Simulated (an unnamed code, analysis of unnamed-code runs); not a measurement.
# A hop of F in Ba2ZnF6 (I4/mmm), charge 0, part 2 of 3

Aim: the barrier of one jump in Ba2ZnF6 (I4/mmm) at charge 0: V_F hop (2.9 Å). The model is a cell of 36 host atoms with 1 F taken out; F is the atom that moves.

unnamed code; plane-wave PAW DFT, PBEsol; nudged elastic band between two relaxed defect structures.

So far: The structure; Relaxation of the start point, charge 0.

## (2) Relaxation of the start point, charge 0 (continued)

Level of this step: plane-wave PAW DFT, PBEsol; relaxation of all atoms of a defect supercell (unnamed code).

Step by step:

```
step  energy less that of the first step (eV)  largest force component (eV/Å)
   1                                   0.0000                          0.4388
   2                                   0.1560                          0.9535
   3                                  -0.2130                          0.2154
   4                                  -0.2586                          0.0611
   5                                  -0.3159                          0.1841
   6                                  -0.3807                          0.2755
   7                                  -0.4871                          0.0495
   8                                  -0.4871                          0.0495
   9                                  -0.5086                          0.0363
  10                                  -0.5078                          0.0561
  11                                  -0.5116                          0.0065
  12                                  -0.5113                          0.0311
  13                                  -0.5118                          0.0275
  14                                  -0.5120                          0.0010
```

Relaxation steps 2, 10, 12 were tried and not accepted.

The atoms that moved most (Å, from the sites as typed, ahead of the random displacement, the mean shift of all atoms taken out):

```
atom      dx      dy      dz  length
 F35   0.504   0.049   0.033   0.507
 F32  -0.039   0.483  -0.115   0.499
 F24   0.052  -0.473   0.054   0.479
 F18  -0.467  -0.048  -0.062   0.474
 F15  -0.014  -0.472   0.026   0.473
 F27  -0.464   0.009  -0.073   0.470
  F9   0.459  -0.019   0.089   0.468
  F6   0.017   0.461  -0.028   0.462
```

The relaxed structure:

```xyz
35
Lattice="0.0000 -8.2140 0.0000 8.2140 0.0000 0.0000 -2.0535 2.0535 7.9298" Properties=species:S:1:pos:R:3 pbc="T T T"
Ba    2.0151   -1.9973    5.5331
Ba   -0.0108   -0.0049    2.3442
Zn    2.0620   -2.0603    0.0224
F     2.0192   -2.1367    1.9430
F     0.0356    0.0493    6.0110
F     0.0185   -1.5902   -0.0315
F     2.0402    0.0198    3.9120
F    -0.0028   -2.0509    3.9629
F     2.5146   -0.0161    0.0857
Ba    6.1868   -1.9985    5.5441
Ba    4.1331    0.0229    2.4193
Zn    6.1571   -2.0568   -0.0029
F     6.1658   -2.0131    1.9326
F     4.0831   -0.0537    5.9942
F     4.0947   -2.5231    0.0226
F     6.1845    0.0171    3.9612
F     4.1019   -2.0755    4.0154
F     5.6952   -0.0452   -0.0650
Ba    2.0081   -6.1975    5.5480
Ba    0.0066   -4.1086    2.4131
Zn    2.0652   -6.1521   -0.0034
F     2.1358   -6.0621    1.9283
F    -0.0422   -4.1952    5.9964
F     0.0535   -6.6315    0.0505
F     2.0977   -4.1126    4.0633
F    -0.0118   -6.1657    3.9114
F     1.5910   -4.0956   -0.0762
Ba    6.2147   -6.1790    5.5622
Ba    4.1172   -4.1204    2.4039
Zn    6.1635   -6.1453   -0.1616
F     6.0706   -6.1697    1.8140
F     4.0703   -5.6746   -0.1184
F     6.1256   -4.0964    4.0251
F     4.1284   -6.1272    4.0663
F     6.6659   -4.0558    0.0303
```

Neighbours of F25 at the end:

```
atom  distance (Å)
Ba19         2.561
 Ba1         2.577
Ba29         2.614
Ba20         2.664
 F17         2.858
 F34         2.861
 F23         2.885
 F22         2.891
  F4         2.899
  F8         2.945
 F26         2.948
```

Numbers from this step:

```
free energy                                                                                       : -78486.3041 eV
total moment                                                                                      : 1 μB
integral of the absolute spin density                                                             : 1.049 μB
spin contamination                                                                                : 0.001769
r.m.s. move of the farther half of the atoms                                                      : 0.2587 Å
largest move from the ideal geometry of this structure, a common shift of the far atoms taken out : 0.5291 Å
```

The relaxation gained 0.512 eV and ended with a largest force component of 0.0010 eV/Å.

## (3) Relaxation of the end point, charge 0

The end point is relaxed in the same cell and settings, so that the two energies compare. Atoms more than 3.2 Å from the middle of the hop start where the first relaxation left them, the nearer ones on or close to their ideal places, with small random displacements.

q0_M1.end/input.yaml reads:

```yaml
crystal:
  lattice:
    - [0.0, -8.21403502, 0.0]
    - [8.21403502, 0.0, 0.0]
    - [-2.05350875, 2.05350875, 7.92981408]
  atoms:
    - { symbol: Ba, position: [0.4244274, 0.4244274, 0.69770961] }
    - { symbol: Ba, position: [0.07181709, 0.07255317, 0.2964508] }
[... 14 atom lines left out ...]
    - { symbol: F, position: [0.375, 0.625, 0.5] }
    - { symbol: F, position: [0.000767, 0.6912559, -0.00736322] }
    - { symbol: Ba, position: [0.9244274, 0.4244274, 0.69770961] }
[... 2 atom lines left out ...]
    - { symbol: F, position: [0.79612939, 0.32076924, 0.24400419] }
    - { symbol: F, position: [0.69709882, 0.18387391, 0.7570125] }
[... 1 atom line left out ...]
    - { symbol: F, position: [0.689682, 0.689682, 0.758728] }
[... 3 atom lines left out ...]
    - { symbol: Ba, position: [0.5755726, 0.5755726, 0.30229039] }
    - { symbol: Zn, position: [0.75, 0.75, 0.0] }
[... 1 atom line left out ...]
    - { symbol: F, position: [0.75, 0.5, 0.0] }
    - { symbol: F, position: [0.62292317, 0.87260915, 0.50841703] }
    - { symbol: F, position: [0.875, 0.625, 0.5] }
    - { symbol: F, position: [0.492044, 0.81244356, 0.00465605] }
basis:
  ecutwfc: 420
  xc_grid: 2
hamiltonian:
  xc: pbesol
kpoints:
  mp_grid: { grid: [1, 1, 1] }
magnetization:
  spin_polarized: true
  initial_magnetization: 1
  spin_locking: { lock_magnetization: hard }
scf:
  occupations: { method: fixed }
  max_iter: 100
output:
  forces: true
relax:
  f_tol: 0.02
  max_steps: 70
  random_displacement: { amplitude: 0.01, seed: 9472 }
```

The run is started by

```bash
dft run input.yaml --threads 4 --pin off --max-ram 7536MiB --backend cpu --events-out ev --progress --plain --runs-dir out
```

Numbers of over 12 decimals in the logs are rounded to 6 here.

Output:

```text
[...]
Crystal: 35 atoms, lattice volume = 535.028 Å³
Basis set: ecut = 420 eV, 10469 PW (Γ), exchange–correlation on 120×120×120 points (8 copies of the dense FFT grid, shifted against one another)
Bands: 180, of which v1, the nominal top of the filled ones, is band 145 counted from 1 (144 counted from 0)
Symmetry: 1 space group operations
k-points: 1
[...]
Starting moments: Σ|m| = 1 μB on 35 of 35 sites
[...]
SCF iter   1: F=—  HF=-78527.579355 eV  |F-HF|=—  |Δ(HF+E_count)|=         —  Δρ=9.05e-2 (↑9.05e-2 ↓8.90e-2)  dr2=1.51e2  dr2_m=6.09e-2  M=1.000 μB ∫|m|=1.041 μB  β_m=0.30  ethr=3.10e-3  ⟨swp⟩=6.0  Hψ=1386  notcnv=0  defer=66
[...]
- { symbol: F, position: [0.381443, 0.130749, 0.506250] }
    - { symbol: F, position: [0.011511, 0.297374, 0.052205] }
    - { symbol: Ba, position: [0.423651, 0.916858, 0.696212] }
    - { symbol: Ba, position: [0.075376, 0.584831, 0.304648] }
    - { symbol: Zn, position: [0.248017, 0.751109, 0.000297] }
    - { symbol: F, position: [0.309232, 0.810991, 0.248777] }
    - { symbol: F, position: [0.187374, 0.692492, 0.752263] }
[...]
- { symbol: Ba, position: [0.935628, 0.429945, 0.701599] }
    - { symbol: Ba, position: [0.572919, 0.061835, 0.295202] }
    - { symbol: Zn, position: [0.746803, 0.252106, 0.000697] }
[...]
- { symbol: Ba, position: [0.927453, 0.930185, 0.695694] }
    - { symbol: Ba, position: [0.572300, 0.579764, 0.297128] }
    - { symbol: Zn, position: [0.748841, 0.746931, -0.005921] }
[...]
- { symbol: F, position: [0.701454, 0.507724, 0.025003] }
    - { symbol: F, position: [0.627158, 0.875474, 0.507477] }
    - { symbol: F, position: [0.870286, 0.623124, 0.496756] }
    - { symbol: F, position: [0.498090, 0.803438, -0.002840] }
[key lines of the parts left out:]
SCF converged after 7 iterations
Magnetization: 1.0000 μB (145.0000 up, 144.0000 down)
Free energy (F): -78485.917560 eV
Fermi energy:    9.823721 (↑ 9.823721, ↓ 5.372100) eV
```

The job ended after 36 s (4 threads of Intel Xeon Platinum 8259CL at 2.50GHz (Skylake/Cascade Lake), shared host; peak memory 0.95 GiB).

Relaxation path:

```
step  energy less that of the first step (eV)  largest force component (eV/Å)
   1                                   0.0000                          1.2493
   2                                  -0.1482                          0.9360
   3                                  -0.5157                          0.2519
   4                                  -0.6127                          0.0992
   5                                  -0.6394                          0.0420
   6                                  -0.6417                          0.0083
```

The atoms that moved most (Å, from the sites as typed, ahead of the random displacement):

```
atom      dx      dy      dz  length
 F32   0.011   0.449   0.199   0.492
 F23   0.427  -0.085  -0.020   0.436
  F4  -0.017  -0.368   0.035   0.370
  F9  -0.178   0.004   0.323   0.368
 F25  -0.351   0.035  -0.091   0.365
 F22  -0.174   0.293   0.024   0.342
 F24  -0.051   0.093  -0.311   0.328
 F27   0.109  -0.022  -0.296   0.316
```

Neighbours of F25 at the end:

```
atom  distance (Å)
Zn30         1.987
 Ba1         2.729
Ba19         2.762
 F17         2.806
 F32         2.808
 F18         2.877
 F34         2.879
 F35         2.945
 F24         3.001
```

Numbers from this step:

```
free energy                                                                                       : -78485.9176 eV
total moment                                                                                      : 1 μB
integral of the absolute spin density                                                             : 1.073 μB
spin contamination                                                                                : 6.21e-4
r.m.s. move of the farther half of the atoms                                                      : 0.2626 Å
largest move from the ideal geometry of this structure, a common shift of the far atoms taken out : 0.5188 Å
```

The relaxation gained 0.642 eV and ended with a largest force component of 0.0083 eV/Å. The end lies 0.387 eV above the start.

(Continued in part 3 of 3.)

[Logs are printed without paths, hosts, clocks, repeated set-up lines and the standing remarks that a program may print on its own settings, such as how far it seeks lower states.]

[Hosts, paths, dates, database ids (printed as entryN), source tags and the programs' standing remarks are cut or masked in the printed files.]
